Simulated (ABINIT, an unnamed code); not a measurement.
# W (Tungsten): electron-phonon coupling, part 2 of 2

Aim: phonons of metallic W (Tungsten) and how strongly they couple to the electrons.

ABINIT 10.8.3; DFT PBE, scalar-relativistic, plane waves, PseudoDojo norm-conserving pseudopotentials.

So far, electron-phonon coupling constant: step 10 (coupling on the Fermi surface) 0.291; step 11 (integration Gaussian, broadening 0.005 Ha) 0.260. Also logarithmic mean frequency weighted by the coupling (K): step 10 219; step 11 220. The relaxed cell has a = 3.184 Å (conventional setting).

## Step 12: Coupling on the Fermi surface

The same sum with Gaussians of 0.27 eV shows how far λ hangs on the way of summing.

eph.abi reads:

```
# electron-phonon driver
optdriver 7
eph_task 1
getwfk_filepath "nscfo_WFK"
getddb_filepath "all_DDB"
getdvdb_filepath "all_DVDB"
ddb_ngqpt 6 6 6
eph_intmeth 1
eph_fsmear 0.01
eph_fsewin 0.15
symdynmat 0
dipdip 0
dipquad 0
quadquad 0
ph_ngqpt 18 18 18
ph_nqshift 1
ph_qshift 0.0 0.0 0.0
ph_intmeth 1
ph_smear 3.0 meV
ph_ndivsm 8
ph_nqpath 6
ph_qpath 
    0.0 0.0 0.0
    0.5 -0.5 0.5
    0.0 0.0 0.5
    0.0 0.0 0.0
    0.25 0.25 0.25
    0.5 -0.5 0.5
prtphdos 0

# basis, mesh and filling
ecut 31.0
ngkpt 24 24 24
nshiftk 1
shiftk 0.0 0.0 0.0
istwfk *1
occopt 7
tsmear 0.01
nband 13
nstep 100
diemac 1000000.0
prtebands 0
prtgsr 0

# cell and atoms
acell 3*1.0 Angstrom
rprim 
    -1.592116235 1.592116235 1.592116235
    1.592116235 -1.592116235 1.592116235
    1.592116235 1.592116235 -1.592116235
ntypat 1
znucl 74
natom 1
typat 1
xred 
    0.0 0.0 0.0
pp_dirpath "./pseudo"
pseudos "W.upf"
```

Launch:

```
OMP_NUM_THREADS=1 mpirun -n 16 abinit eph.abi > eph.log
```

This step gave:

* electron-phonon coupling constant: 0.3879
* logarithmic mean frequency weighted by the coupling: 219.2 K

Couplings of single modes at the solved wavevectors; frequencies and widths converted from Hartree. Mode couplings, the first 40 of 45 rows:

```
        q (fractions)  mode  frequency (cm⁻¹)  lambda  linewidth (GHz)
           0.1667 0 0     1              66.8  0.0589             1.21
           0.1667 0 0     2              68.9  0.1388             3.05
           0.1667 0 0     3             117.4  0.0581              3.7
           0.3333 0 0     1             122.3  0.0691             4.78
           0.3333 0 0     2             123.1  0.0827              5.8
           0.3333 0 0     3             188.6   0.149             24.5
              0.5 0 0     1             124.8  0.6853            49.36
              0.5 0 0     2               147  0.0482             4.82
              0.5 0 0     3             216.5  0.1018            22.08
      0.1667 0.1667 0     1             111.4   0.082             4.71
      0.1667 0.1667 0     2             118.4  0.0746             4.84
      0.1667 0.1667 0     3             170.4   0.072             9.67
      0.3333 0.1667 0     1             146.6  0.1302            12.95
      0.3333 0.1667 0     2             156.7  0.0994             11.3
      0.3333 0.1667 0     3               199  0.0817            14.96
      0.3333 0.3333 0     1               162  0.0383             4.65
      0.3333 0.3333 0     2             186.6  0.0592             9.54
      0.3333 0.3333 0     3             186.6  0.0592             9.54
 0.1667 0.1667 0.1667     1             151.2  0.0364             3.85
 0.1667 0.1667 0.1667     2             151.2  0.0364             3.85
 0.1667 0.1667 0.1667     3             186.7  0.0725            11.68
 0.3333 0.1667 0.1667     1             159.9  0.0676                8
 0.3333 0.1667 0.1667     2             173.9  0.0456             6.38
 0.3333 0.1667 0.1667     3             192.3  0.0736            12.59
-0.1667 0.1667 0.1667     1              93.5  0.0986             3.99
-0.1667 0.1667 0.1667     2              93.5  0.0986             3.99
-0.1667 0.1667 0.1667     3             158.2   0.062             7.17
-0.3333 0.3333 0.1667     1             133.3  0.1194             9.82
-0.3333 0.3333 0.1667     2             137.2  0.2126             18.5
-0.3333 0.3333 0.1667     3             198.8  0.1193            21.81
       0.5 0.5 0.1667     1             140.6  0.4181            38.25
       0.5 0.5 0.1667     2             170.7  0.0582             7.84
       0.5 0.5 0.1667     3             207.9  0.0548            10.95
   -0.3333 0.5 0.1667     1             159.3  0.1575            18.49
   -0.3333 0.5 0.1667     2             169.3  0.1314            17.43
   -0.3333 0.5 0.1667     3             200.7   0.058             10.8
-0.3333 0.3333 0.3333     1               147  0.4713             47.1
-0.3333 0.3333 0.3333     2               147  0.4713             47.1
-0.3333 0.3333 0.3333     3             209.7  0.3224            65.54
       0.5 0.5 0.3333     1             158.5  0.4089            47.51
```

ω_log is not in the output file: it is worked out here from the mode couplings with the weights of the stars. The run also writes an interpolated α²F; it is smeared by 3 meV, which distorts soft spectra, and is not used here.

λ sums to 0.39 on the q mesh, where the acoustic modes at Γ count as zero, against 0.29 by tetrahedra; the strongest single coupling, 0.69, is that of mode 1 at q = (0.5 0 0).

## Step 13: The ways of summing compared

On a dense enough mesh, tetrahedra and narrow Gaussians give the same coupling.

λ by way of summing:

```csv
Fermi-surface sums,lambda (q mesh),ω_log (K)
tetrahedra,0.2907,218.6
Gaussian 0.005 Ha,0.2601,220.5
Gaussian 0.01 Ha,0.3879,219.2
```

An estimate of Tc was made after this but is left out: it hangs exponentially on λ, which these sums or this cell don't settle.

On the q mesh λ spans 0.26 to 0.39, so the value hangs on the way of summing and is not settled.

## Step 14: A second program

A second program on the same cell, potentials, cutoff and meshes tests the implementation of the phonon response, not its convergence. Its couplings are summed in its own way.

This step: DFT PBE, scalar-relativistic, plane waves, PseudoDojo norm-conserving pseudopotentials (unnamed code).

input.yaml reads:

```yaml
crystal:
  lattice:
    - [-1.5921162351, 1.5921162351, 1.5921162351]
    - [1.5921162351, -1.5921162351, 1.5921162351]
    - [1.5921162351, 1.5921162351, -1.5921162351]
  atoms:
    - { symbol: W, position: [0.0, 0.0, 0.0] }
kpoints:
  mp_grid: { grid: [12, 12, 12] }
hamiltonian:
  xc: pbe
  pseudopotentials: { kind: nc, accuracy: standard }
scf:
  occupations: { method: gaussian, width: 0.27211 }
output:
  eigenvalues: true
basis:
  ecutwfc: 843.553
phonons:
  method: dfpt
  qmesh: [6, 6, 6]
  temperatures: { t_max: 1000, t_step: 50 }
  qpath:
    path:
      - [[0.0, 0.0, 0.0], [0.5, -0.5, 0.5], [0.0, 0.0, 0.5], [0.0, 0.0, 0.0], [0.25, 0.25, 0.25], [0.5, -0.5, 0.5]]
      - [[0.25, 0.25, 0.25], [0.0, 0.0, 0.5]]
    npoints: 10
  electrical_resistivity: { temperatures: [77, 300], mesh: [24, 24, 24] }
```

Launch:

```
dft run input.yaml --threads 16 --pin off --max-ram 32768MiB --backend cpu --events-out ev --progress --plain --runs-dir out
```

Run time: 3.9 min. Hardware: 16 threads; peak memory 8.8 GiB; 57 min of CPU time.

Read from the output:

| Quantity | Value |
| --- | --- |
| sum-rule residual before enforcement | 1.03e-4 eV/Å² |
| mean frequency | 156.8 cm⁻¹ |
| Debye temperature (second moment) | 298 K |
| logarithmic mean frequency | 151.9 cm⁻¹ |
| electron-phonon coupling constant | 0.2927 |
| logarithmic mean frequency weighted by the coupling | 215.5 K |
| lowest mode on the q mesh (acoustic ones at the zone centre apart) | 66.72 cm⁻¹ |
| vibrational entropy at 300 K | 33.46 J/(mol atoms K) |

The alpha^2 F has structure finer than the step of the table below, so its rows give means over 1 meV, whole bins alone (the curve runs from 0.052 to 26.7 meV). Peaks (meV: height): 20.2: 0.370, 25.3: 0.471.

The alpha^2 F by phonon energy; means over each step:

phonon energy (meV), alpha^2 F and a bar:
```
        1      0.000 
        2      0.000 
        3      0.001 
        4      0.002 
        5      0.003 
        6      0.004 
        7      0.005 
        8      0.006 
        9      0.007 #
       10      0.010 #
       11      0.013 #
       12      0.019 ##
       13      0.029 ##
       14      0.044 ####
       15      0.065 ######
       16      0.139 ############
       17      0.272 #######################
       18      0.326 ############################
       19      0.349 ##############################
       20      0.353 ##############################
       21      0.253 ######################
       22      0.156 #############
       23      0.129 ###########
       24      0.226 ###################
       25      0.319 ###########################
       26      0.073 ######
```

## Step 15: Side by side: ABINIT PseudoDojo and the unnamed code, PseudoDojo

Worked out from the results:

* root-mean-square difference: 0.02 cm⁻¹
* largest difference: 0.04 cm⁻¹
* root-mean-square difference on the path: 0 cm⁻¹
* largest difference on the path: 0.1 cm⁻¹

The two runs side by side. Further quantities:

```
 quantity  ABINIT PseudoDojo  unnamed, PseudoDojo
        λ             0.2907               0.293
ω_log (K)              218.6               215.5
```

The interpolated bands of the two lie on top of each other.

At the solved wavevectors the largest difference (acoustic modes at Γ apart) is 0.02 % of the highest mode.

## Step 16: Summary of results

| Item | Value |
| --- | --- |
| space group after relaxation | Im-3m |
| volume per atom | 16.1 Å³ |
| q mesh | 6×6×6 |
| lowest mode on the q mesh (acoustic ones at the zone centre apart) | 66.8 cm⁻¹ |
| zero-point energy per atom | 29.2 meV |
| heat capacity at 300 K | 23.8 J/(mol atoms K) |
| vibrational entropy at 300 K | 33.4 J/(mol atoms K) |
| electron-phonon coupling constant | 0.291 |
| logarithmic mean frequency weighted by the coupling | 218.6 K |
| density of states at the Fermi level | 0.396 states/eV/cell |
| imaginary modes on the q mesh | none |
| largest difference from the unnamed code, PseudoDojo | 0.04 cm⁻¹ |

These meshes don't fix the electron-phonon coupling of W (Tungsten): λ on the q mesh runs from 0.26 to 0.39 with the way of summing, weak coupling throughout. W (Tungsten) is dynamically stable on the 6×6×6 mesh; its spectrum reaches 217 cm⁻¹. λ is 0.29 by tetrahedra on the dense mesh and 0.29 by the unnamed code's sums without a broadening; neither is converged in the meshes. ABINIT PseudoDojo and the unnamed code, PseudoDojo agree to 0.04 cm⁻¹ (0.02 % of the highest mode compared) on all solved modes but the acoustic ones at Γ. These are harmonic frequencies at zero temperature: anharmonic shifts and linewidths and thermal expansion are left out. Spin-orbit coupling is left out, which can matter for the heavy elements here. In a metal the frequencies hang on the k mesh and the smearing, most of all near Kohn anomalies. The unnamed code warns that the cutoff lies 16 % under the one recommended for these files; agreement at one cutoff is not convergence.

[Host names and launcher messages were left out of these logs when they were recorded.]

[Logs are printed without paths, hosts, clocks, repeated set-up lines and the standing remarks that a program may print on its own settings, such as how far it seeks lower states.]

[Hosts, paths, dates, database ids (printed as entryN), source tags and the programs' standing remarks are cut or masked in the printed files.]
